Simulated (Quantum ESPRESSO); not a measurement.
# KI (Fm-3m): functionals and potentials for phonons, part 2 of 4

Wanted: the same phonon run on KI (Fm-3m) at several levels.

Quantum ESPRESSO 7.5; DFT LDA, scalar-relativistic, plane waves, PseudoDojo norm-conserving pseudopotentials.

So far. Step 2 (A probe with smearing): A gap of 3.6 eV opens on this mesh, so the crystal is taken as an insulator; the start stands at -1.3 GPa. Step 4 (Ground state): The cell stands at -0.0030 GPa, close enough for phonons.

## 5. Linear response at Γ

At q = 0 one unit cell holds all displacements; symmetry groups them into irreducible representations that are solved one by one. The response to a field gives ε∞ and the Born charges, which polar modes need.

File ph.in:

```
phonons
&inputph
   prefix = 'x'
   outdir = './tmp'
   fildyn = 'g.dyn'
   tr2_ph = 1.0d-18
   epsil = .true.
/
0.000000000000 0.000000000000 0.000000000000
```

On the command line:

```bash
> OMP_NUM_THREADS=1 mpirun -n 4 ph.x -nk 4 -in ph.in > ph.out
```

What it wrote:

```text
[banners, grids, parts of the stress and lines that vanish by symmetry left out]
[banner, memory and clock lines left out]
Program PHONON v.7.5

     ./tmp/x.save/

     IMPORTANT: XC functional enforced from input :
     Exchange-correlation= PW
                           (   1   4   0   0   0   0   0)
     Any further DFT definition will be discarded
     Please, verify this is what you really want

     G-vector sticks info

     Reading collected, re-writing distributed wavefunctions in ./tmp/

     Number and degeneracy of irreps per q-point
       N         xq(1)         xq(2)         xq(3)   N irreps
       1   0.000000000   0.000000000   0.000000000       2
        3   3

     Calculation of q =    0.0000000   0.0000000   0.0000000

     phonons

     bravais-lattice index     =            0
     lattice parameter (alat)  =       9.1092  a.u.
     unit-cell volume          =     534.4734 (a.u.)^3
     number of atoms/cell      =            2
     number of atomic types    =            2
     kinetic-energy cut-off    =      72.0000  Ry
     charge density cut-off    =     288.0000  Ry
     convergence threshold     =      1.0E-18
     beta                      =       0.7000
     number of iterations used =            4
     Exchange-correlation= PW
                           (   1   4   0   0   0   0   0)

     celldm(1)=    9.10920  celldm(2)=    0.00000  celldm(3)=    0.00000
     celldm(4)=    0.00000  celldm(5)=    0.00000  celldm(6)=    0.00000

     crystal axes: (cart. coord. in units of alat)
               a(1) = (  0.0000  0.7071  0.7071 )
               a(2) = (  0.7071  0.0000  0.7071 )
               a(3) = (  0.7071  0.7071  0.0000 )

     reciprocal axes: (cart. coord. in units 2 pi/alat)
               b(1) = ( -0.7071  0.7071  0.7071 )
               b(2) = (  0.7071 -0.7071  0.7071 )
               b(3) = (  0.7071  0.7071 -0.7071 )

     Atoms inside the unit cell:

     Cartesian axes

     site n.  atom      mass           positions (alat units)
        1  K      39.0983   tau(    1) = (    0.00000    0.00000    0.00000  )
        2  I     126.9045   tau(    2) = (    0.70711    0.70711    0.70711  )

     Computing dynamical matrix for
                    q = (   0.0000000   0.0000000   0.0000000 )

     49 Sym.Ops. (with q -> -q+G )

     G cutoff =  605.3318  (  44039 G-vectors)     FFT grid: ( 50, 50, 50)
     number of k points=    16
                       cart. coord. in units 2pi/alat
        k(    1) = (   0.0000000   0.0000000   0.0000000), wk =   0.0092593
        k(    2) = (   0.1178511   0.1178511  -0.1178511), wk =   0.0740741
        k(    3) = (   0.2357023   0.2357023  -0.2357023), wk =   0.0740741
        [... further k-points left out ...]

     PseudoPot. # 1 for K  read from file:
     ./pseudo/K.upf
     Pseudo is Norm-conserving + core correction, Zval =  9.0
     Using radial grid of 2170 points,  6 beta functions with:
                l(1) =   0
                l(2) =   0
                l(3) =   1
                l(4) =   1
                l(5) =   2
                l(6) =   2

     PseudoPot. # 2 for I  read from file:
     ./pseudo/I.upf
     Pseudo is Norm-conserving + core correction, Zval =  7.0
     Using radial grid of 1182 points,  6 beta functions with:
                l(1) =   0
                l(2) =   0
                l(3) =   1
                l(4) =   1
                l(5) =   2
                l(6) =   2

     Mode symmetry, O_h (m-3m)  point group:

     Electric field:
     Dielectric constant
     Born effective charges as d Force / d E

     Atomic displacements:
     There are    2 irreducible representations

     Representation     1      3 modes -  To be done

     Representation     2      3 modes -  To be done

     Alpha used in Ewald sum =   2.8000

     Electric Fields Calculation

      iter #   1   av.it.:   7.4
      thresh= 1.000E-02 alpha_mix =  0.700 |ddv_scf|^2 =  1.435E-07

      iter #   2   av.it.:  12.4
      thresh= 3.788E-05 alpha_mix =  0.700 |ddv_scf|^2 =  1.630E-08

      iter #   3   av.it.:  12.2
      thresh= 1.277E-05 alpha_mix =  0.700 |ddv_scf|^2 =  8.024E-11

      iter #   4   av.it.:  12.7
      thresh= 8.958E-07 alpha_mix =  0.700 |ddv_scf|^2 =  1.275E-11

      iter #   5   av.it.:  12.3
      thresh= 3.571E-07 alpha_mix =  0.700 |ddv_scf|^2 =  1.185E-13

      iter #   6   av.it.:  12.3
      thresh= 3.442E-08 alpha_mix =  0.700 |ddv_scf|^2 =  1.726E-16

      iter #   7   av.it.:  12.6
      thresh= 1.314E-09 alpha_mix =  0.700 |ddv_scf|^2 =  9.015E-18

      iter #   8   av.it.:  12.5
      thresh= 3.003E-10 alpha_mix =  0.700 |ddv_scf|^2 =  6.226E-20

     End of electric fields calculation

          Dielectric constant in cartesian axis

          (       3.133808280       0.000000000      -0.000000000 )
          (       0.000000000       3.133808280      -0.000000000 )
          (      -0.000000000      -0.000000000       3.133808280 )

          Effective charges (d Force / dE) in cartesian axis without acoustic sum rule applied (asr)

           atom    1  K     Mean Z*:        1.10579
      Ex  (        1.10579        0.00000        0.00000 )
      Ey  (        0.00000        1.10579       -0.00000 )
      Ez  (       -0.00000        0.00000        1.10579 )
           atom    2  I     Mean Z*:       -1.10982
      Ex  (       -1.10982        0.00000        0.00000 )
      Ey  (        0.00000       -1.10982        0.00000 )
      Ez  (        0.00000        0.00000       -1.10982 )

          Effective charges Sum: Mean:       -0.00403
             -0.00403        0.00000        0.00000
              0.00000       -0.00403        0.00000
              0.00000        0.00000       -0.00403

          Effective charges (d Force / dE) in cartesian axis with asr applied:
           atom    1  K     Mean Z*:        1.10780
      E*x (        1.10780       -0.00000       -0.00000 )
      E*y (       -0.00000        1.10780       -0.00000 )
      E*z (       -0.00000       -0.00000        1.10780 )
           atom    2  I     Mean Z*:       -1.10780
      E*x (       -1.10780        0.00000        0.00000 )
      E*y (        0.00000       -1.10780        0.00000 )
      E*z (        0.00000        0.00000       -1.10780 )

     Representation #   1 modes #   1   2   3

     Self-consistent Calculation

      iter #   1   av.it.:   5.8
      thresh= 1.000E-02 alpha_mix =  0.700 |ddv_scf|^2 =  4.732E-08

      iter #   2   av.it.:  12.6
      thresh= 2.175E-05 alpha_mix =  0.700 |ddv_scf|^2 =  6.275E-09

      iter #   3   av.it.:  12.4
      thresh= 7.922E-06 alpha_mix =  0.700 |ddv_scf|^2 =  6.517E-11

      iter #   4   av.it.:  12.9
      thresh= 8.073E-07 alpha_mix =  0.700 |ddv_scf|^2 =  4.489E-12

      iter #   5   av.it.:  12.8
      thresh= 2.119E-07 alpha_mix =  0.700 |ddv_scf|^2 =  3.032E-14

      iter #   6   av.it.:  12.7
      thresh= 1.741E-08 alpha_mix =  0.700 |ddv_scf|^2 =  2.211E-16

[...]
End of self-consistent calculation

     Convergence has been achieved

     Representation #   2 modes #   4   5   6

     Self-consistent Calculation

[...]
iter #   2   av.it.:  13.3
      thresh= 5.854E-05 alpha_mix =  0.700 |ddv_scf|^2 =  6.559E-08

      iter #   3   av.it.:  12.9
      thresh= 2.561E-05 alpha_mix =  0.700 |ddv_scf|^2 =  4.435E-10

      iter #   4   av.it.:  12.8
      thresh= 2.106E-06 alpha_mix =  0.700 |ddv_scf|^2 =  1.261E-11

      iter #   5   av.it.:  13.0
      thresh= 3.551E-07 alpha_mix =  0.700 |ddv_scf|^2 =  2.848E-13

      iter #   6   av.it.:  12.9
      thresh= 5.337E-08 alpha_mix =  0.700 |ddv_scf|^2 =  7.572E-16

      iter #   7   av.it.:  12.7
      thresh= 2.752E-09 alpha_mix =  0.700 |ddv_scf|^2 =  2.150E-17

      iter #   8   av.it.:  12.9
      thresh= 4.637E-10 alpha_mix =  0.700 |ddv_scf|^2 =  1.706E-20

     End of self-consistent calculation

     Convergence has been achieved

     Number of q in the star =    1
     List of q in the star:
          1   0.000000000   0.000000000   0.000000000

          Dielectric constant in cartesian axis

          (       3.133808280       0.000000000      -0.000000000 )
          (       0.000000000       3.133808280      -0.000000000 )
          (      -0.000000000      -0.000000000       3.133808280 )

          Effective charges (d Force / dE) in cartesian axis without acoustic sum rule applied (asr)

           atom    1  K     Mean Z*:        1.10579
      Ex  (        1.10579        0.00000        0.00000 )
      Ey  (        0.00000        1.10579       -0.00000 )
      Ez  (       -0.00000        0.00000        1.10579 )
           atom    2  I     Mean Z*:       -1.10982
      Ex  (       -1.10982        0.00000        0.00000 )
      Ey  (        0.00000       -1.10982        0.00000 )
      Ez  (        0.00000        0.00000       -1.10982 )

          Effective charges Sum: Mean:       -0.00403
             -0.00403        0.00000        0.00000
              0.00000       -0.00403        0.00000
              0.00000        0.00000       -0.00403

          Effective charges (d Force / dE) in cartesian axis with asr applied:
           atom    1  K     Mean Z*:        1.10780
      E*x (        1.10780       -0.00000       -0.00000 )
      E*y (       -0.00000        1.10780       -0.00000 )
      E*z (       -0.00000       -0.00000        1.10780 )
           atom    2  I     Mean Z*:       -1.10780
      E*x (       -1.10780        0.00000        0.00000 )
      E*y (        0.00000       -1.10780        0.00000 )
      E*z (        0.00000        0.00000       -1.10780 )

     Diagonalizing the dynamical matrix

     q = (    0.000000000   0.000000000   0.000000000 )

 **************************************************************************
     freq (    1) =       0.020157 [THz] =       0.672357 [cm-1]
     freq (    2) =       0.020157 [THz] =       0.672357 [cm-1]
     freq (    3) =       0.020157 [THz] =       0.672357 [cm-1]
     freq (    4) =       3.441371 [THz] =     114.791782 [cm-1]
     freq (    5) =       3.441371 [THz] =     114.791782 [cm-1]
     freq (    6) =       3.441371 [THz] =     114.791782 [cm-1]
 **************************************************************************

     Mode symmetry, O_h (m-3m)  point group:

     freq (   1-   3) =          0.7  [cm-1]   --> T_1u G_15  G_4- I
     freq (   4-   6) =        114.8  [cm-1]   --> T_1u G_15  G_4- I
```

Run time: 3 min. Hardware: 4 MPI ranks of Intel Xeon at 2.70GHz, shared host.

Numbers from this step:

| Quantity | Value |
| --- | --- |
| miss of the charge sum rule | 0.004030 e |
| largest acoustic frequency at the zone centre before the sum rule | 0.67 cm⁻¹ |
| highest optical zone-centre mode (no LO-TO term) | 114.8 cm⁻¹ |
| lowest optical zone-centre mode | 114.8 cm⁻¹ |
| mean high-frequency dielectric constant | 3.134 |
| largest Born charge in size (third of the trace) | 1.110 e |

Born charge (rows field, columns displacement), before the sum rule (e), principal values of the symmetric part by kind of site:

```tsv
atom	atoms with these values	low	middle	high	mean
K1	1	1.11	1.11	1.11	1.11
I2	1	-1.11	-1.11	-1.11	-1.11
```

In full for I2:

```
-1.11  0.00  0.00
 0.00 -1.11  0.00
 0.00  0.00 -1.11
```

High-frequency dielectric tensor:

```
3.13 0.00 0.00
0.00 3.13 0.00
0.00 0.00 3.13
```

The acoustic modes at Γ come out as far as 0.7 cm⁻¹ from zero, where they should vanish, a small numerical error; the Born charges miss their sum rule by 0.0040 e, which is good.

## 6. Modes with the sum rule

A rigid shift of the crystal must cost nothing, but grids and finite bases break this; the acoustic sum rule is imposed before the matrix is diagonalised again. With Born charges the intensities follow, and the static dielectric tensor.

File dynmat.in:

```
&input
   fildyn = 'g.dyn'
   asr = 'simple'
   fileig = 'dynmat.eig'
   lperm = .true.
/
```

On the command line:

```bash
> dynmat.x -in dynmat.in > dynmat.out
```

What it wrote:

```text
[banner, memory and clock lines left out]
Program DYNMAT v.7.5

     Reading Dynamical Matrix from file g.dyn
     ...Force constants read
     ...epsilon and Z* read
     A direction for q was not specified:TO-LO splitting will be absent

     Polarizability (A^3 units)
     multiply by 0.584362 for Clausius-Mossotti correction
        13.448536    0.000000   -0.000000
         0.000000   13.448536   -0.000000
        -0.000000   -0.000000   13.448536

     IR activities are in (D/A)^2/amu units

# mode   [cm-1]    [THz]      IR
    1     -0.00   -0.0000    0.0000
    2     -0.00   -0.0000    0.0000
    3     -0.00   -0.0000    0.0000
    4    114.79    3.4412    0.9473
    5    114.79    3.4412    0.9473
    6    114.79    3.4412    0.9473

Electronic dielectric permittivity tensor (relative, adimensional)
         3.133808    0.000000   -0.000000
         0.000000    3.133808   -0.000000
        -0.000000   -0.000000    3.133808

 ... with zone-center polar mode contributions
         5.069900    0.000000    0.000000
         0.000000    5.069900    0.000000
         0.000000    0.000000    5.069900
```

The job ended after 0.72 s (1 thread).

Numbers from this step:

- mean static dielectric constant: 5.070

Unit eigenvectors of the mass-weighted matrix after the sum rule; no LO-TO term. Modes at Γ, with each element's share of the kinetic energy:

```tsv
mode	frequency (cm⁻¹)	symmetry	K %	I %
1	0.0	acoustic	24	76
2	0.0	acoustic	24	76
3	0.0	acoustic	24	76
4	114.8	T1u	76	24
5	114.8	T1u	76	24
6	114.8	T1u	76	24
```

Displacements in mode 5 (114.8 cm⁻¹), the largest set to 1:
```
K1   0.00  0.00  1.00
I2   0.00  0.00 -0.31
```

Degenerate modes summed, no LO-TO term. Infrared lines, with heights relative to the strongest:

```tsv
position (cm⁻¹)	lines merged	label	IR intensity, relative
115	3	T1u	100
```

Static dielectric tensor (ions relaxed, fixed cell):

```
5.07 0.00 0.00
0.00 5.07 0.00
0.00 0.00 5.07
```

The rule moves no optical mode by more than 0.1 cm⁻¹.

## 7. The LO-TO splitting (1 0 0)

A longitudinal polar mode sets up a macroscopic field that stiffens it; the term hangs on the direction from which q goes to zero.

File dynmat.in:

```
&input
   fildyn = 'g.dyn'
   asr = 'simple'
   fileig = 'dynmat.eig'
   q(1) = 1.0
   q(2) = 0.0
   q(3) = 0.0
/
```

On the command line:

```bash
> dynmat.x -in dynmat.in > dynmat.out
```

What it wrote:

```text
[banner, memory and clock lines left out]
Program DYNMAT v.7.5

     Reading Dynamical Matrix from file g.dyn
     ...Force constants read
     ...epsilon and Z* read

     Polarizability (A^3 units)
     multiply by 0.584362 for Clausius-Mossotti correction
        13.448536    0.000000   -0.000000
         0.000000   13.448536   -0.000000
        -0.000000   -0.000000   13.448536

     IR activities are in (D/A)^2/amu units

# mode   [cm-1]    [THz]      IR
    1     -0.00   -0.0000    0.0000
    2     -0.00   -0.0000    0.0000
    3      0.00    0.0000    0.0000
    4    114.79    3.4412    0.9473
    5    114.79    3.4412    0.9473
    6    146.00    4.3769    0.9473
```

Wall time 0.68 s (1 thread).

Numbers from this step:

```
highest mode moved by the LO-TO term : 146 cm⁻¹
```

Zone-centre frequencies as printed; negative means imaginary. Modes:

```tsv
mode	frequency (cm⁻¹)
1	0
2	0
3	0
4	114.8
5	114.8
6	146
```

The field moves one mode, from 115 to 146 cm⁻¹; the others stay.

## 8. Relaxation, PBE, PseudoDojo NC

Each level has its own equilibrium cell, and frequencies belong to that cell.

The potential files change with the level, under the same file names as before.

This step: DFT PBE, scalar-relativistic, plane waves, PseudoDojo norm-conserving pseudopotentials (Quantum ESPRESSO 7.5).

File relax.in:

```
&control
   calculation = 'vc-relax'
   prefix = 'x'
   outdir = './tmp'
   pseudo_dir = './pseudo'
   tprnfor = .true.
   tstress = .true.
   forc_conv_thr = 2.0d-05
   etot_conv_thr = 1.0d-07
   nstep = 40
/
&system
   ibrav = 0
   nat = 2
   ntyp = 2
   ecutwfc = 89
   occupations = 'fixed'
   nbnd = 10
/
&electrons
   conv_thr = 1.0d-11
   mixing_beta = 0.7
   electron_maxstep = 100
/
&ions
/
&cell
   press_conv_thr = 0.2
/
ATOMIC_SPECIES
 K      39.0983  K.upf
 I     126.9045  I.upf
CELL_PARAMETERS angstrom
     0.000000000    3.408525058    3.408525058
     3.408525058    0.000000000    3.408525058
     3.408525058    3.408525058    0.000000000
ATOMIC_POSITIONS crystal
 K      0.000000000   0.000000000   0.000000000
 I      0.500000000   0.500000000   0.500000000
K_POINTS automatic
 6 6 6 0 0 0
```

On the command line:

```bash
> OMP_NUM_THREADS=1 mpirun -n 4 pw.x -nk 4 -in relax.in > relax.out
```

What it wrote:

```text
[banners, grids, parts of the stress and lines that vanish by symmetry left out]
[banner, memory and clock lines left out]
Program PWSCF v.7.5

[...]
kinetic-energy cutoff     =      89.0000  Ry
     charge density cutoff     =     356.0000  Ry
     scf convergence threshold =      1.0E-11
[...]
energy convergence thresh.=      1.0E-07
     force convergence thresh. =      2.0E-05
     press convergence thresh. =      2.0E-01
     Exchange-correlation= PBE
                           (   1   4   3   4   0   0   0)
[...]
48 Sym. Ops., with inversion, found
[...]
number of k points=    16
[...]
End of self-consistent calculation
[...]
highest occupied, lowest unoccupied level (ev):     2.1861    6.4142
!    total energy              =     -86.20089199 Ry
[...]
convergence has been achieved in   9 iterations
[...]
scf convergence threshold =      1.0E-13
[...]
press convergence thresh. =      2.0E-01
     Exchange-correlation= PBE
                           (   1   4   3   4   0   0   0)
[...]
48 Sym. Ops., with inversion, found
[...]
number of k points=    16
[...]
c_bands:  1 eigenvalues not converged
     c_bands:  1 eigenvalues not converged
     c_bands:  1 eigenvalues not converged
[...]
End of self-consistent calculation
[...]
highest occupied, lowest unoccupied level (ev):     1.0525    4.9034
!    total energy              =     -86.20723713 Ry
[...]
convergence has been achieved in  11 iterations
[...]
atom    1 type  1   force =    -0.00000000   -0.00000000    0.00000000
     atom    2 type  2   force =     0.00000000    0.00000000   -0.00000000
     Total force =     0.000000     Total SCF correction =     0.000000
[...]
total   stress  (Ry/bohr**3)                   (kbar)     P=       -0.01
[...]
XML data file, charge density, pseudopotentials, collected wavefunctions
```

The job ended after 2.4 min (4 MPI ranks; 9.6 min of CPU time).

Step by step:

```tsv
step	energy less that of the first step (eV)	largest force (eV/Å)	pressure (GPa)	volume (Å³)
1	0.0000	0.0000	2.40	79.20
2	-0.0138	0.0000	2.15	80.17
3	-0.0274	0.0000	1.89	81.25
4	-0.0448	0.0000	1.52	82.89
5	-0.0646	0.0000	1.03	85.39
6	-0.0818	0.0000	0.42	89.23
7	-0.0860	0.0000	0.06	92.10
8	-0.0860	0.0000	0.00	92.54
9	-0.0860	0.0000	0.00	92.57
10	-0.0863	0.0000	0.00	92.57
```

```tsv
conventional cell, symmetrised	before	after	change
a (Å)	6.817	7.181	+5.3 %
b (Å)	6.817	7.181	+5.3 %
c (Å)	6.817	7.181	+5.3 %
volume (Å³/atom)	39.60	46.28	+16.9 %
```

The relaxed structure:

```
K I
1.0
     0.00000    3.59039    3.59039
     3.59039    0.00000    3.59039
     3.59039    3.59039    0.00000
K I
1 1
Direct
  0.00000 0.00000 0.00000
  0.50000 0.50000 0.50000
```

Numbers from this step:

- volume per atom: 46.28 Å³
- pressure: -0.001 GPa
- gap on the k-mesh: 3.851 eV

The volume changes by +16.9 % from the cell with which this run began.

## 9. Self-consistent run for the response, PBE, PseudoDojo NC

File scf.in:

```
&control
   calculation = 'scf'
   prefix = 'x'
   outdir = './tmp'
   pseudo_dir = './pseudo'
   tprnfor = .true.
   tstress = .true.
/
&system
   ibrav = 0
   nat = 2
   ntyp = 2
   ecutwfc = 74.0
   occupations = 'fixed'
   nbnd = 10
/
&electrons
   conv_thr = 1.0d-12
   mixing_beta = 0.7
   electron_maxstep = 100
/
ATOMIC_SPECIES
 K      39.0983  K.upf
 I     126.9045  I.upf
CELL_PARAMETERS angstrom
     0.000000000    3.590392733    3.590392733
     3.590392733    0.000000000    3.590392733
     3.590392733    3.590392733    0.000000000
ATOMIC_POSITIONS crystal
 K      0.000000000   0.000000000   0.000000000
 I      0.500000000   0.500000000   0.500000000
K_POINTS automatic
 6 6 6 0 0 0
```

On the command line:

```bash
> OMP_NUM_THREADS=1 mpirun -n 4 pw.x -nk 4 -in scf.in > scf.out
```

What it wrote:

```text
[banners, grids, parts of the stress and lines that vanish by symmetry left out]
[banner, memory and clock lines left out]
Program PWSCF v.7.5

[...]
kinetic-energy cutoff     =      74.0000  Ry
     charge density cutoff     =     296.0000  Ry
     scf convergence threshold =      1.0E-12
[...]
Exchange-correlation= PBE
                           (   1   4   3   4   0   0   0)
[...]
48 Sym. Ops., with inversion, found
[...]
number of k points=    16
[...]
End of self-consistent calculation
[...]
highest occupied, lowest unoccupied level (ev):     1.0525    4.9034
!    total energy              =     -86.20720720 Ry
[...]
convergence has been achieved in  12 iterations
[...]
atom    1 type  1   force =     0.00000000    0.00000000    0.00000000
     atom    2 type  2   force =     0.00000000   -0.00000000    0.00000000
     Total force =     0.000000     Total SCF correction =     0.000000
[...]
total   stress  (Ry/bohr**3)                   (kbar)     P=        0.01
[...]
XML data file, charge density, pseudopotentials, collected wavefunctions
```

It took 17 s on 4 MPI ranks; 66 s of CPU time.

Numbers from this step:

* pressure: 0.001 GPa

(Part 2 of 4 ends here.)

[Host names and launcher messages were left out of these logs when they were recorded.]

[Logs are printed without paths, hosts, clocks, repeated set-up lines and the standing remarks that a program may print on its own settings, such as how far it seeks lower states.]

[Hosts, paths, dates, database ids (printed as entryN), source tags and the programs' standing remarks are cut or masked in the printed files.]
